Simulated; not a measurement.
```cif
data_snp
_symmetry_space_group_name_H-M 'Fm-3m'
_symmetry_Int_Tables_number 225
_cell_length_a 5.5132
_cell_length_b 5.5132
_cell_length_c 5.5132
_cell_angle_alpha 90.000
_cell_angle_beta 90.000
_cell_angle_gamma 90.000
_cell_volume 167.58
loop_
_atom_site_label
_atom_site_type_symbol
_atom_site_symmetry_multiplicity
_atom_site_Wyckoff_symbol
_atom_site_fract_x
_atom_site_fract_y
_atom_site_fract_z
_atom_site_occupancy
Sn1 Sn 4 b 0.50000 0.00000 0.00000 1
P1 P 4 a 0.00000 0.00000 0.00000 1
_calc_subject 'SnP (Fm-3m): from the cell to its phonons'
_calc_method 'DFT PBEsol, scalar-relativistic, plane waves, PAW; PAW set soft_1'
_calc_program 'unnamed code'
_calc_settings_of_one_run 'cutoff 420 eV, 16×16×16 k-mesh, 4×4×4 q-mesh, Methfessel-Paxton occupations, smearing width 0.2 eV, PAW set soft 1'
_calc_cost '4 runs, 9.3 min in all on 4 threads of Arm Neoverse V1, shared host (the runs of this entry)'
_calc_notes 'With no gap, or one that is small against the smearing, the frequencies hang on the k mesh and the smearing, most of all near Kohn anomalies. The phonon runs are without spin polarisation, although the cell has an odd electron count. Spin-orbit coupling is left out, which can matter for the heavy elements here. The PAW files were made for PBE and serve the other functionals too. These are harmonic frequencies at zero temperature: anharmonic shifts, linewidths and thermal expansion are left out.'
_calc_space_group_after_relaxation_within_0p01_a 'Fm-3m'
_calc_volume_per_atom '20.9 Å³'
_calc_electronic_character 'no gap on this mesh'
_calc_highest_optical_mode_at_the_zone_centre_no_lo_to_term '141 cm⁻¹'
_calc_lowest_optical_zone_centre_mode '141 cm⁻¹'
_calc_lowest_mode_on_the_q_mesh_acoustic_modes_at_gamma_apart '53.5 cm⁻¹'
_calc_highest_frequency_on_the_path_or_at_a_solved_wavevector '254 cm⁻¹'
_calc_zero_point_energy_per_atom '28.7 meV'
_calc_heat_capacity_at_300_k '23.7 J/(mol atoms K)'
_calc_vibrational_entropy_at_300_k '35.5 J/(mol atoms K)'
_calc_debye_temperature_second_moment '310 K'
_calc_imaginary_modes_on_the_4x4x4_q_mesh 'none'
```

[Logs are printed without paths, hosts, clocks, repeated set-up lines and the standing remarks that a program may print on its own settings, such as how far it seeks lower states.]

[Hosts, paths, dates, database ids (printed as entryN), source tags and the programs' standing remarks are cut or masked in the printed files.]
